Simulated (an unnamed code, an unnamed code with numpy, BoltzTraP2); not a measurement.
# ZnCdSeS: deformation potentials from strained cells, part 2 of 2

Wanted: volume and shear deformation potentials of ZnCdSeS, with elastic constants from the same runs. The cell was relaxed beforehand at this level; its volume lies 6.1 % under that of the starting entry.

unnamed code; DFT PBEsol, scalar-relativistic, plane waves, PAW.

So far. Step 5 (Strained cell: uniform, -0.5 %): The pressure is 0.94 GPa.

### Step 9. Strained cell: along z, -0.5 %

The opposite sign, so that central differences cancel the even orders.

The cell differs from the one that the last finished run ended in (c 6.756 → 6.689 Å).

Input file input.yaml:

```yaml
crystal:
  lattice:
    - [4.0108638717, -2.819e-07, 0.0]
    - [-2.0054316917, 3.473510145, 0.0]
    - [0.0, 0.0, 6.6886665648]
  atoms:
    - { symbol: Zn, position: [0.3333333333, 0.6666666667, 0.989420726] }
    - { symbol: Cd, position: [0.0, 0.0, 0.5190145799] }
    - { symbol: Se, position: [0.3333333333, 0.6666666667, 0.3516685975] }
    - { symbol: S, position: [0.0, 0.0, 0.8918960966] }
kpoints:
  mp_grid: { grid: [9, 9, 4] }
hamiltonian:
  xc: pbesol
scf:
  occupations: { method: gaussian, width: 0.01 }
  n_extra_bands: 8
output:
  forces: true
  stress: true
  eigenvalues: true
  eigenstates: { kpoints: [[0.0, 0.0, 0.0], [0.0, 0.0, 0.0]] }
  write_potential: true
  volumetric_format: npy
relax:
  adjacent_minimum: "off"
  f_tol: 0.002
  max_steps: 30
```

Run with:

```sh
$ dft run input.yaml --threads 2 --pin off --max-ram 5120MiB --backend cpu --events-out ev --progress --plain --runs-dir out
```

Numbers of over 12 decimals in the logs are rounded to 6 here.

Log:

```text
[...]
Crystal: 4 atoms, lattice volume = 93.185 Å³
Basis set: ecut = 420 eV, 1811 PW (Γ), exchange–correlation on 54×54×90 points (8 copies of the dense FFT grid, shifted against one another)
Bands: 35, of which v1, the nominal top of the filled ones, is band 27 counted from 1 (26 counted from 0)
Symmetry: 6 space group operations
[...]
--- Relaxed structure (5 steps of the walk, 4 accepted, 0 SCFs on fresh bases) ---
  F+E_penalty+E_count = -17776.52449398 eV   max|allowed force component| = 3.136e-4 eV/Å
  atoms:
    - { symbol: Zn, position: [0.333333, 0.666667, 0.988802] }
    - { symbol: Cd, position: [0, -2.776643225415452e-17, 0.518710] }
    - { symbol: Se, position: [0.333333, 0.666667, 0.351970] }
    - { symbol: S, position: [0, -2.7733388491406236e-17, 0.892519] }
[key lines of the parts left out:]
SCF converged after 6 iterations
Free energy (F): -17776.524494 eV
Fermi energy:    7.703962 eV
P = ⅓ Tr σ = 0.3394 GPa (3.394 kbar)
```

It took 16 s on 2 threads of Intel Xeon 6975P-C (Granite Rapids), shared host; peak memory 0.52 GiB.

From the run's Fermi level; bands 1 to 27 are filled. Levels at the listed points:

| k1 | k2 | k3 | band 25 (eV) | band 26 (eV) | band 27 (eV) | band 28 (eV) | band 29 (eV) | band 30 (eV) |
| --- | --- | --- | --- | --- | --- | --- | --- | --- |
| 0 | 0 | 0 | -0.9333 | -0.3099 | -0.3099 | 0.3098 | 2.134 | 5.184 |
| 0 | 0 | 0 | -0.9333 | -0.3099 | -0.3099 | 0.3098 | 2.134 | 5.184 |

### Step 10. Deformation potentials

Levels of different cells share no zero. Differences between bands need none; single edges are taken against the potential at the nuclei and a deep semicore band.

This step: DFT PBEsol, scalar-relativistic, plane waves, PAW (unnamed code with numpy post-processing).

Numbers from this step:

```yaml
modulus_for_uniform_scaling_voigt: 60.6 GPa
conduction_volume_potential: -4.571 eV, from the deepest semicore band
valence_volume_potential: -2.663 eV, from the deepest semicore band
longitudinal_constants: 84.3, 84.3, 118.2 GPa, along x, y and z of the run's Cartesian frame, ions relaxed
effective_acoustic_potentials: 4.74, 3.3 eV, electrons and holes, as the scattering model takes them: the volume part, with a shear part where a uniaxial potential or b and d were obtained; below cubic symmetry the r.m.s. over the strain directions that were run, each counted once
bulk_modulus: 59.6 GPa
volume_deformation_potential_of_the_gap: -1.908 eV, dE_gap/dlnV
pressure_coefficient_of_the_gap: 23 meV/GPa
```

Central differences at +-0.005; hydro per unit volume strain; mean over a degenerate set; potential at the nuclei: smooth potential under a Gaussian of 0.2 Å, mean over atoms; neither reference gives absolute potentials. Deformation, by row:

```
strain        band  point  kx (Å⁻¹)  ky (Å⁻¹)  kz (Å⁻¹)  dE/d(strain), from the electrostatic potential at the nuclei (eV)  the same from the deepest semicore band (eV)  lowest branch less the mean (eV)  highest branch less the mean (eV)
 hydro  conduction      Γ         0         0         0                                                             -5.261                                        -4.571                                 -                                  -
 hydro     valence      Γ         0         0         0                                                             -3.353                                        -2.663                                 0                                  0
    xx  conduction      Γ         0         0         0                                                             -4.918                                        -4.324                                 -                                  -
    xx     valence      Γ         0         0         0                                                             -4.701                                        -4.107                            -2.205                              2.205
    zz  conduction      Γ         0         0         0                                                             -5.977                                         -5.12                                 -                                  -
    zz     valence      Γ         0         0         0                                                              -0.59                                         0.266                                 0                                  0
```

One per cent more volume, by uniform scaling, moves the gap of 0.59 eV by -19 meV.

### Step 11. Outcome

* modulus for uniform scaling (Voigt): 60.6 GPa
* conduction volume potential: -4.571 eV, from the deepest semicore band
* valence volume potential: -2.663 eV, from the deepest semicore band
* longitudinal constants: 84.3, 84.3, 118.2 GPa, along x, y and z of the run's Cartesian frame, ions relaxed
* effective acoustic potentials: 4.74, 3.3 eV, electrons and holes, as the scattering model takes them: the volume part, with a shear part where a uniaxial potential or b and d were obtained; below cubic symmetry the r.m.s. over the strain directions that were run, each counted once
* bulk modulus: 59.6 GPa
* volume deformation potential of the gap: -1.908 eV, dE_gap/dlnV
* pressure coefficient of the gap: 23 meV/GPa

**Reading.** The gap changes by -1.91 eV per unit of uniform volume strain, and by 23 meV per GPa of hydrostatic pressure. Uniform shrinking of the cell opens the gap. Pressure strains the axes unevenly, so the pressure coefficient follows from the strain along each axis and is not the volume potential over the bulk modulus. Differences between bands need no reference. Shifts of a single edge depend on the reference, and neither one used here is absolute. Spin–orbit coupling is left out, which can shift and split bands of the heavier elements. Below cubic symmetry pressure strains the axes unequally, so the pressure coefficient is built from the potentials along the axes and differs from −a/B.

[Launcher and loader lines and one remark on files are left out of these logs.]

[Logs are printed without paths, hosts, clocks, repeated set-up lines and the standing remarks that a program may print on its own settings, such as how far it seeks lower states.]

[Hosts, paths, dates, database ids (printed as entryN), source tags and the programs' standing remarks are cut or masked in the printed files.]
